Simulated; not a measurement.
# Bands by layer and vacuum level of the (210) face of bcc Ba (12-atom slab), part 2 of 4

How far below the vacuum do the levels of the (210) face of bcc Ba (12-atom slab) lie, and where along the normal do they sit?

DFT, PBE, plane-wave PAW, default files, scalar-relativistic (the session's first sound run).

So far, work function, upper face (eV): step 3 (relaxation) 2.34.

## Step 4: Layer-resolved bands, DOS and potential

The main run: bands along the zone's path, each state's share in the top and middle regions, the DOS and the planar potential.

Contents of input.yaml:

```yaml
crystal:
  lattice:
    - [5.013, 0.0, 0.0]
    - [0.0, 11.2094087712, 0.0]
    - [0.0, 0.0, 28.3303496483]
  atoms:
    - { symbol: Ba, position: [1.0, 0.3425563856, 0.7157084599] }
    - { symbol: Ba, position: [0.5, 0.0261742364, 0.6780243569] }
    - { symbol: Ba, position: [1.0, 0.7078125022, 0.6387535275] }
    - { symbol: Ba, position: [0.5, 0.4100365292, 0.5948213492] }
    - { symbol: Ba, position: [1.0, 0.116666667, 0.559350179] }
    - { symbol: Ba, position: [0.5, 0.816666667, 0.519783393] }
    - { symbol: Ba, position: [1.0, 0.516666667, 0.480216607] }
    - { symbol: Ba, position: [0.5, 0.216666667, 0.440649821] }
    - { symbol: Ba, position: [1.0, 0.9232968048, 0.4051786508] }
    - { symbol: Ba, position: [0.5, 0.6255208318, 0.3612464725] }
    - { symbol: Ba, position: [1.0, 0.3071590976, 0.3219756431] }
    - { symbol: Ba, position: [0.5, -0.0092230516, 0.2842915401] }
kpoints:
  mp_grid: { grid: [8, 4, 1] }
scf:
  occupations: { method: fermi_dirac, width: 0.05 }
  n_extra_bands: 44
hamiltonian:
  xc: pbe
  pseudopotentials: { kind: paw }
output:
  forces: true
  write_potential: true
  volumetric_format: []
  dos:
    projected: true
    de: 0.05
    e_range: [-30, 12]
    method: { smearing: { sigma: 0.15, scheme: gaussian } }
  eigenstates:
    kpoints:
      - [0.5, 0.0, 0.0]
      - [0.45833333, 0.0, 0.0]
      - [0.41666667, 0.0, 0.0]
      - [0.375, 0.0, 0.0]
      - [0.33333333, 0.0, 0.0]
      - [0.29166667, 0.0, 0.0]
      # [... 28 more points ...]
      - [0.5, 0.16666667, 0.0]
      - [0.5, 0.08333333, 0.0]
    e_range: [-8.0, 4.0]
    unfold:
      supercell_matrix: [[1, 0, 0], [0, 1, 0], [0, 0, 1]]
      layers:
        axis: 3
        edges: [0.1431, 0.383213, 0.401078, 0.598922, 0.616786, 0.856899]
```

The run is started by

```
dft run input.yaml --threads 4 --pin off --max-ram 14336MiB --backend cpu --events-out ev --progress --plain --runs-dir out
```

Numbers of over 12 decimals in the logs are rounded to 6 here.

Output:

```text
[...]
Crystal: 12 atoms, lattice volume = 1591.961 Å³
Basis set: ecut = 420 eV, 31167 PW (Γ), exchange–correlation on 72×150×384 points (8 copies of the dense FFT grid, shifted against one another)
Bands: 104, of which v1, the nominal top of the filled ones, is band 60 counted from 1 (59 counted from 0)
Symmetry: 4 space group operations
[...]
k-points: 15 of 32
[...]
SCF iter   1: F=—  HF=-71392.177696 eV  |F-HF|=—  |Δ(HF+E_count)|=         —  Δρ=1.41e-3  dr2=6.37e-1  ethr=1.77e-3  ⟨swp⟩=13.1  Hψ=12231  notcnv=0  defer=122
[...]
SCF iter   8: F=-71392.151230 eV  HF=-71392.151230 eV  |F-HF|=6.11e-10  |Δ(HF+E_count)|=   2.38e-8  Δρ=6.43e-7  dr2=1.77e-8  ethr=8.33e-11  ⟨swp⟩=26.9  Hψ=14705  notcnv=0
SCF 1 converged in 8 iterations: F = -71392.151230 eV  dr2 = 1.77e-8
[...]
SCF converged after 8 iterations
Free energy (F): -71392.151230 eV
[...]
Internal energy: -71392.012640 eV  (E = F + TS)
E sigma→0 (E₀):  -71392.081935 eV
Entropy (-TS):   -0.138590 eV (-11.549 meV/atom)
Fermi energy:    1.635539 eV
[...]
--- Forces (eV/Å), atoms counted from 1 ---
  atom   1  Ba    -0.00000000     0.00257106    -0.01863886
  atom   2  Ba    -0.00000000     0.01099235    -0.00591317
  atom   3  Ba     0.00000000     0.00987390    -0.00796159
  atom   4  Ba     0.00000000    -0.01275954     0.01295850
  atom   5  Ba     0.00000000    -0.03600270     0.04908735
  atom   6  Ba    -0.00000000    -0.02201438     0.04751941
  atom   7  Ba     0.00000000     0.02201438    -0.04751941
  atom   8  Ba    -0.00000000     0.03600270    -0.04908735
  atom   9  Ba    -0.00000000     0.01275954    -0.01295850
  atom  10  Ba    -0.00000000    -0.00987390     0.00796159
  atom  11  Ba     0.00000000    -0.01099235     0.00591317
  atom  12  Ba     0.00000000    -0.00257106     0.01863886
  max |Σ_I F_I| component: 3.47e-18 eV/Å
--- Band table (eV; the first three rows and the last of 15) ---
  k-point 0: bands = [... 56 lower, 1.1373, 1.1385, 1.2073, 1.2339, 1.2927, 1.5911, 1.9443, 1.9590, ... 40 higher]
  k-point 1: bands = [... 56 lower, 1.1275, 1.2438, 1.2485, 1.3330, 1.4017, 1.6260, 1.7647, 1.9354, ... 40 higher]
  k-point 2: bands = [... 56 lower, 1.2381, 1.2704, 1.3652, 1.4014, 1.4624, 1.5642, 1.6530, 1.8712, ... 40 higher]
  k-point 14: bands = [... 56 lower, 1.4039, 1.4039, 1.7762, 1.7762, 2.0329, 2.0329, 2.0839, 2.0839, ... 40 higher]
```

Run time: 3.8 min. Hardware: 4 threads of Arm Neoverse V1, shared host; peak memory 6.1 GiB; 15 min of CPU time.

Numbers from this step:

```
free energy                                    : -71392.1512 eV
energy at zero smearing                        : -71392.0819 eV
smearing term TS                               : 0.1386 eV
Fermi energy                                   : 1.636 eV
share of occupied states in no projected shell : 0.059 of the occupied states in the window
DOS at the Fermi level                         : 17.21 states/eV/cell
work function, upper face                      : 2.341 eV
work function, lower face                      : 2.341 eV
```

A(k,E), total over k along the path and E. Zero: Fermi level.

Ten even steps from '0' (0.1 eV⁻¹) to '9' (19.7 eV⁻¹), each cell a mean:
```
4444444555666667788876554444444444444
4444555555667777888776655444444444544
5555556677888888888888877665555555555
9999988888877776666667788999999999999
8888888765555554444455667889999988888
5555555544333334444455555555444444445
5554444444444444333333333333445555555
2222222233333332222222222223333332222
0011111111111122221122222211000000000
0000001111111111112221111000000000000
0000000000111111111000000000000000000
0000000000000000000000000000000000000
0000000000000000000000000000000000000
0000000000000000000000000000000000000
0000000000000000000000000000000000000
0000000000000000000000000000000000000
0000000000000000000000000000000000000
0000000000000000000000000000000000000
0000000000000000000000000000000000000
0000000000000000000000000000000000000
0000000000000000000000000000000000000
0000000000000000000000000000000000000
```
Columns: k along the path (Å⁻¹) from 0 to 1.81 (not evenly spaced); rows upwards: E (eV) from -7.7 to 2.44.

A(k,E), top over k along the path and E. Zero: Fermi level.

Ten even steps from '_' (0.01 eV⁻¹) to '@' (5.20 eV⁻¹), each cell a mean:
```
++++++++++++++++++************######%%####****++++++++++++++++++++++++++++
********************##########%%%%%%%%%%%%####****************************
************####%%@@@@@@@@@@@@@@@@@@@@@@@@@@%%%%%%####********************
@@@@@@@@@@@@@@@@@@%%%%%%%%%%%%##############%%%%%%@@@@@@@@@@@@@@@@@@@@@@@@
%%%%@@@@@@@@%%%%####************++++++++****##%%%%@@@@@@@@@@@@@@@@@@@@%%%%
++++++********++++==----------==========++++++++++++++++++++==++++++++++++
++++==========================--------------------------====++++++++++++++
::::::::::::::::::::----------::::::::::::::::::::::::--::::::::::::::::::
______......................::::::::::::::::::::::::....__________________
____________......................::::::........__________________________
__________________________________________________________________________
__________________________________________________________________________
__________________________________________________________________________
__________________________________________________________________________
__________________________________________________________________________
__________________________________________________________________________
__________________________________________________________________________
__________________________________________________________________________
__________________________________________________________________________
__________________________________________________________________________
__________________________________________________________________________
__________________________________________________________________________
```
Columns: k along the path (Å⁻¹) from 0 to 1.81 (not evenly spaced); rows upwards: E (eV) from -7.7 to 2.44.

A(k,E), middle over k along the path and E. Zero: Fermi level.

Values in eV⁻¹, 12 rows by 16 columns, each cell a mean:
```
2.39 2.37 2.51 2.95 4.09 4.83 5.11 5.72 5.43 3.70 2.53 2.20 2.04 2.00 2.15 2.37
4.62 4.43 4.40 4.96 5.42 5.53 5.31 5.00 5.06 5.44 5.39 5.05 4.96 4.99 4.87 4.68
5.86 6.07 5.80 4.52 3.33 2.92 2.88 2.85 2.98 3.83 5.18 6.06 6.12 6.01 5.95 5.84
4.05 3.81 3.71 3.67 3.50 3.42 3.44 3.40 3.41 3.37 3.12 2.98 3.40 3.76 3.88 4.09
1.12 1.27 1.18 1.43 1.77 1.88 1.75 1.57 1.51 1.42 1.60 1.73 1.40 1.10 1.07 1.05
0.22 0.29 0.59 0.78 0.78 0.76 0.90 1.20 1.24 1.08 0.62 0.31 0.23 0.22 0.22 0.22
0.11 0.11 0.13 0.18 0.28 0.33 0.28 0.22 0.20 0.17 0.13 0.12 0.11 0.10 0.10 0.11
0.06 0.07 0.07 0.08 0.09 0.09 0.09 0.09 0.08 0.08 0.07 0.07 0.06 0.06 0.06 0.06
0.04 0.04 0.05 0.05 0.05 0.05 0.05 0.05 0.05 0.05 0.05 0.04 0.04 0.04 0.04 0.04
0.03 0.03 0.03 0.03 0.04 0.04 0.04 0.04 0.04 0.03 0.03 0.03 0.03 0.03 0.03 0.03
0.02 0.02 0.03 0.03 0.03 0.03 0.03 0.03 0.03 0.03 0.03 0.02 0.02 0.02 0.02 0.02
0.02 0.02 0.02 0.02 0.02 0.02 0.02 0.02 0.02 0.02 0.02 0.02 0.02 0.02 0.02 0.02
```
Columns: k along the path (Å⁻¹) from 0 to 1.81 (not evenly spaced); rows upwards: E (eV) from -7.7 to 2.44.

Peaks of A(k,E) at the labelled points: for each region the eleven nearest the zero at most, each over 6 % of that point's highest, and the highest may be left out; weight and spread sum the levels within three half widths or 0.3 eV, so near peaks share levels. Peaks of the spectral function, the first 40 of 64 rows:

```csv
point,weight on,E (eV),A (1/eV),weight near the peak,rms spread of levels (eV)
X,total,-0.68,11.21,12,0.244
X,total,-0.32,11.47,14,0.342
X,total,0.68,22.41,24,0.274
X,total,1.68,10.29,12,0.379
X,total,2.24,10.26,10,0.284
X,top,-0.3,3.323,3.826,0.343
X,top,0.62,5.671,5.979,0.258
X,top,1.7,3.759,4.829,0.393
X,top,2.22,3.331,3.514,0.293
X,middle,-0.72,5.03,4.904,0.246
X,middle,0.72,9.682,9.317,0.242
X,middle,2.24,2.969,2.318,0.251
Γ,total,-2.54,2.255,2,0.242
Γ,total,-2.08,2.571,2,0.242
Γ,total,-0.44,10.23,9,0.245
Γ,total,1.06,18.53,21,0.311
Γ,total,2.2,14.11,17,0.319
Γ,top,-2.08,0.839,0.553,0.226
Γ,top,-0.78,2.208,2.337,0.265
Γ,top,-0.46,2.41,2.332,0.27
Γ,top,1.04,5.285,6.435,0.327
Γ,top,1.34,5.386,5.961,0.279
Γ,top,2.2,3.573,4.257,0.322
Γ,middle,-2.56,1.094,0.723,0.202
Γ,middle,-2.08,0.684,0.723,0.202
Γ,middle,-1.12,2.881,2.373,0.22
Γ,middle,-0.44,4.667,3.614,0.202
Γ,middle,1.08,6.599,6.85,0.304
Γ,middle,1.72,5.071,6.756,0.367
Γ,middle,1.98,4.957,6.444,0.348
Y,total,-2.1,4.265,4,0.227
Y,total,-1.68,4.342,5,0.336
Y,total,-0.74,6.267,9,0.361
Y,total,-0.22,10.32,10,0.302
Y,total,0.44,9.788,12,0.35
Y,total,1.4,16.6,20,0.324
Y,total,1.66,16.68,21,0.34
Y,total,2.3,18.1,19,0.269
Y,top,-1.68,1.402,1.432,0.315
Y,top,-0.76,1.497,2.075,0.38
```

The DOS has structure finer than the step of the table below, so its rows give means over 1 eV, whole bins alone (the curve runs from -30.0 to 2.23 eV). Peaks (eV: height): total -28.8: 41.6, -14.4: 70.7, -13.9: 82.0, 0.7: 45.3; Ba 5d* 0.7: 43.8; Ba 6s -0.7: 13.6; Ba 6p -0.8: 0.262; Ba 5p -14.4: 70.3, -13.9: 81.6.

* holds the states left over by the projection beside any projected weight of its own. DOS against E, zero at the Fermi level; means over each step; values in states/eV/cell:

| E (eV) | total | Ba 5d* | Ba 6s | Ba 6p | Ba 5p | Ba 5s |
| --- | --- | --- | --- | --- | --- | --- |
| -29 | 20.8 | 0 | 0.230 | 0 | 0.00134 | 20.5 |
| -28 | 0.269 | 0 | 0.00364 | 0 | 0 | 0.266 |
| -27 | 0 | 0 | 0 | 0 | 0 | 0 |
| -26 | 0 | 0 | 0 | 0 | 0 | 0 |
| -25 | 0 | 0 | 0 | 0 | 0 | 0 |
| -24 | 0 | 0 | 0 | 0 | 0 | 0 |
| -23 | 0 | 0 | 0 | 0 | 0 | 0 |
| -22 | 0 | 0 | 0 | 0 | 0 | 0 |
| -21 | 0 | 0 | 0 | 0 | 0 | 0 |
| -20 | 0 | 0 | 0 | 0 | 0 | 0 |
| -19 | 0 | 0 | 0 | 0 | 0 | 0 |
| -18 | 0 | 0 | 0 | 0 | 0 | 0 |
| -17 | 0 | 0 | 0 | 0 | 0 | 0 |
| -16 | 0 | 0 | 0 | 0 | 0 | 0 |
| -15 | 17.7 | 0 | 0.0859 | 0 | 17.6 | 0 |
| -14 | 54.2 | 0 | 0.309 | 0 | 53.8 | 0 |
| -13 | 0.0880 | 0 | 1.9e-4 | 0 | 0.0878 | 0 |
| -12 | 0 | 0 | 0 | 0 | 0 | 0 |
| -11 | 0 | 0 | 0 | 0 | 0 | 0 |
| -10 | 0 | 0 | 0 | 0 | 0 | 0 |
| -9 | 0 | 0 | 0 | 0 | 0 | 0 |
| -8 | 0 | 0 | 0 | 0 | 0 | 0 |
| -7 | 0 | 0 | 0 | 0 | 0 | 0 |
| -6 | 0 | 0 | 0 | 0 | 0 | 0 |
| -5 | 0 | 0 | 0 | 0 | 0 | 0 |
| -4 | 0 | 0 | 0 | 0 | 0 | 0 |
| -3 | 0.139 | 5.4e-4 | 0.137 | 0.00114 | 0 | 0 |
| -2 | 2.92 | 0.0414 | 2.81 | 0.0655 | 0 | 0 |
| -1 | 10.7 | 1.69 | 8.86 | 0.201 | 0 | 0 |
| 0 | 23.1 | 17.0 | 5.98 | 0.0749 | 0 | 0 |
| 1 | 35.9 | 34.7 | 1.15 | 0.0266 | 0 | 0 |

Sums over each group's atoms; a table of it gives point samples, which can step over narrow peaks. The DOS of the group by E, zero at the Fermi level; 7 of 20 lines; values in states/eV:

| E (eV) | other layers: Ba 6s | middle: Ba 6s | layer 1: Ba 6s | layer 2: Ba 6s | layer 3: Ba 6s | middle: Ba 6p | other layers: Ba 6p |
| --- | --- | --- | --- | --- | --- | --- | --- |
| -16 | 0 | 0 | 0 | 0 | 0 | 0 | 0 |
| -14 | 0.150 | 0.225 | 0.0159 | 0.0206 | 0.0306 | 0 | 0 |
| -12 | 0 | 0 | 0 | 0 | 0 | 0 | 0 |
| -10 | 0 | 0 | 0 | 0 | 0 | 0 | 0 |
| -8 | 0 | 0 | 0 | 0 | 0 | 0 | 0 |
| -6 | 0 | 0 | 0 | 0 | 0 | 0 | 0 |
| -4 | 0 | 0 | 0 | 0 | 0 | 0 | 0 |
| -2 | 1.36 | 0.953 | 0.229 | 0.282 | 0.272 | 0.0330 | 0.0242 |
| 0 | 2.29 | 1.50 | 0.542 | 0.440 | 0.440 | 0.0201 | 0.0199 |
| 2 | 0.342 | 0.262 | 0.0931 | 0.0973 | 0.0564 | 0.00367 | 0.00349 |

Simulated valence spectra by photon energy, shown to 13 eV, since a deeper line would dwarf them at some energies; the 100 % can be that line's tail at the edge; this run's widths, added to any smearing of the DOS itself: Gaussian 0.3 eV, Lorentzian 0.1 eV plus 0.03 an eV of depth. Intensity against binding energy, zero at the Fermi level; values in % of the maximum within 13 eV:

```
binding energy (eV)  21.2 eV  60 eV  1486.7 eV  5414.7 eV
               -1.0    0.848   1.43       1.56       1.24
               -0.5     2.85   3.45       3.47       2.30
                0.0     62.3   60.0       56.1       28.6
                0.5     64.8   73.1       71.9       47.4
                1.0     15.5   27.4       29.4       27.1
                1.5     3.45   11.8       13.3       14.6
                2.0     1.18   6.44       7.79       9.05
                2.5    0.474   2.77       3.70       4.21
                3.0    0.229   1.39       1.74       1.76
                3.5    0.152   1.27       1.59       1.58
                4.0    0.110   1.29       1.62       1.62
                4.5   0.0843   1.36       1.72       1.72
                5.0   0.0665   1.46       1.86       1.86
                5.5   0.0539   1.60       2.04       2.04
                6.0   0.0446   1.77       2.25       2.26
                6.5   0.0375   1.97       2.52       2.53
                7.0   0.0320   2.23       2.85       2.86
                7.5   0.0276   2.54       3.26       3.27
                8.0   0.0241   2.94       3.78       3.78
                8.5   0.0212   3.44       4.43       4.43
                9.0   0.0188   4.09       5.29       5.28
                9.5   0.0167   4.95       6.43       6.42
               10.0   0.0150   6.12       8.01       7.98
               10.5   0.0136   7.78       10.3       10.2
               11.0   0.0123   10.2       13.7       13.7
               11.5        -   14.1       19.3       19.2
               12.0        -   20.9       29.4       29.2
               12.5        -   34.3       50.6       50.4
```

Maxima picked by a test of local sharpness, so broad peaks and shoulders can be missing; peaks within 0.45 eV of a curve's cut are left out. Valence peaks, by row:

```
photon energy (eV)  binding energy (eV)  height (% of the maximum within 13 eV)  main shell  its share (%)
              21.2                  0.2                                     100      Ba 5d*          99.33
                60                29.35                                   105.7       Ba 5s          99.35
                60                14.55                                   935.6       Ba 5p          99.95
                60                 0.25                                     100      Ba 5d*          83.84
              1487                   29                                   259.4       Ba 5s          99.65
              1487                 14.2                                    1018       Ba 5p          99.91
              1487                 0.25                                   94.84      Ba 5d*          79.36
              5415                   29                                   336.4       Ba 5s          99.71
              5415                14.15                                    1011       Ba 5p          99.88
              5415                  0.3                                   52.85      Ba 5d*          49.99
```

From the Fermi level. The planar mean, electrostatic potential by z:

| z (Å) | planar mean, electrostatic potential (eV) |
| --- | --- |
| 0 | 2.34 |
| 1 | 2.34 |
| 2 | 2.34 |
| 3 | 2.34 |
| 4 | 2.33 |
| 5 | 2.29 |
| 6 | 2.06 |
| 7 | 0.871 |
| 8 | -2.27 |
| 9 | -3.20 |
| 10 | -2.88 |
| 11 | -2.69 |
| 12 | -3.32 |
| 13 | -3.13 |
| 14 | -3.00 |
| 15 | -2.95 |
| 16 | -3.14 |
| 17 | -2.66 |
| 18 | -2.56 |
| 19 | -3.14 |
| 20 | -3.04 |
| 21 | -0.235 |
| 22 | 1.86 |
| 23 | 2.25 |
| 24 | 2.32 |
| 25 | 2.34 |
| 26 | 2.34 |
| 27 | 2.34 |
| 28 | 2.34 |

Sums over each group's atoms; left-over states aren't shared out by site. Site centres, by row:

```csv
group,element,shell,occupied states,centre of occupied part (eV),centre up to the window's top (eV)
layer 1,Ba,5s,1.987,-29.57,-29.57
layer 1,Ba,6s,1.449,-1.3,-0.8781
layer 1,Ba,5p,5.978,-14.71,-14.71
layer 1,Ba,6p,0.01612,-0.9974,-0.6737
layer 2,Ba,5s,1.984,-29.28,-29.28
layer 2,Ba,6s,1.432,-1.482,-1.072
layer 2,Ba,5p,5.972,-14.44,-14.44
layer 2,Ba,6p,0.02175,-1.004,-0.7691
layer 3,Ba,5s,1.982,-29.18,-29.18
layer 3,Ba,6s,1.421,-1.559,-1.185
layer 3,Ba,5p,5.969,-14.35,-14.35
layer 3,Ba,6p,0.02418,-1.002,-0.7604
middle,Ba,5s,7.894,-28.78,-28.78
middle,Ba,6s,5.727,-1.811,-1.481
middle,Ba,5p,23.83,-13.97,-13.97
middle,Ba,6p,0.1346,-1.045,-0.8099
other layers,Ba,5s,9.898,-29.1,-29.1
other layers,Ba,6s,7.176,-1.597,-1.211
other layers,Ba,5p,29.83,-14.27,-14.27
other layers,Ba,6p,0.1314,-1.016,-0.7731
```

Broadened DOS, unweighted empty DOS against E, zero at the Fermi level; read off at these points:

```csv
E (eV),"broadened DOS, unweighted empty DOS (states/eV/cell)"
-0.93,2.1e-4
-0.82,0.00146
-0.72,0.00817
-0.62,0.0378
-0.53,0.145
-0.42,0.464
-0.33,1.25
-0.23,2.83
-0.12,5.54
-0.03,9.46
0.07,14.4
0.17,20.0
0.28,25.6
0.38,30.9
0.47,35.4
0.57,38.6
0.68,40.4
0.78,40.6
0.88,39.4
0.97,37.2
1.07,34.5
1.18,31.9
1.27,29.7
1.38,27.9
1.48,26.5
1.57,25.2
1.68,24.2
```

The spectra weight each projected shell by its atomic cross section (Dirac–Hartree–Slater) and angular factor, for unpolarised light with the analyser at 45° from the beam. Broadening, on top of any smearing of the DOS itself: a Gaussian of 0.3 eV and a Lorentzian of 0.1 eV plus 0.03 times the binding energy (full widths), Fermi edge at 300 K. Each atom is damped by exp[−depth/(λ cos θ)], θ = 60° from the normal, λ from the universal curve. Curves are cut 10 eV under the photon energy, above any shell that the free atom's threshold puts out of reach, or at the lower edge of the window: 11.2 eV at 21.2 eV, 30 eV at 60 eV, 30 eV at 1486.7 eV and 30 eV at 5414.7 eV. A star in tables and legends marks shells that hold the states left over by the projection (5.9 % of the filled ones), a stand-in for orbitals that the files don't project on. Dipole terms alone, which is rough above 3 keV; no background, satellites or final-state effects.

How the area divides among the shells (%):

| shell | 21.2 eV | 60 eV | 1486.7 eV | 5414.7 eV |
| --- | --- | --- | --- | --- |
| Ba 5s | 0.0 | 10.3 | 20.7 | 25.9 |
| Ba 6s | 1.7 | 1.8 | 1.6 | 2.0 |
| Ba 5p | 0.0 | 83.9 | 74.9 | 71.1 |
| Ba 5d* | 98.2 | 4.0 | 2.7 | 0.9 |

Cross sections used, in Mb an electron:

```csv
shell,21.2 eV,60 eV,1486.7 eV,5414.7 eV
Ba 5s,-,0.072,0.0014,1.3e-4
Ba 6s,0.019,0.014,1.3e-4,1.2e-5
Ba 5p,-,0.13,0.0014,9.2e-5
Ba 5d*,2.4,0.075,4.6e-4,1.1e-5
```

[end of part 2 of 4]

[Logs are printed without paths, hosts, clocks, repeated set-up lines and the standing remarks that a program may print on its own settings, such as how far it seeks lower states.]

[Hosts, paths, dates, database ids (printed as entryN), source tags and the programs' standing remarks are cut or masked in the printed files.]

[Maps of the electrostatic potential energy from the program leave out the sawtooth potential of an applied field or a dipole correction, so their vacuum need not be flat; work functions include it.]
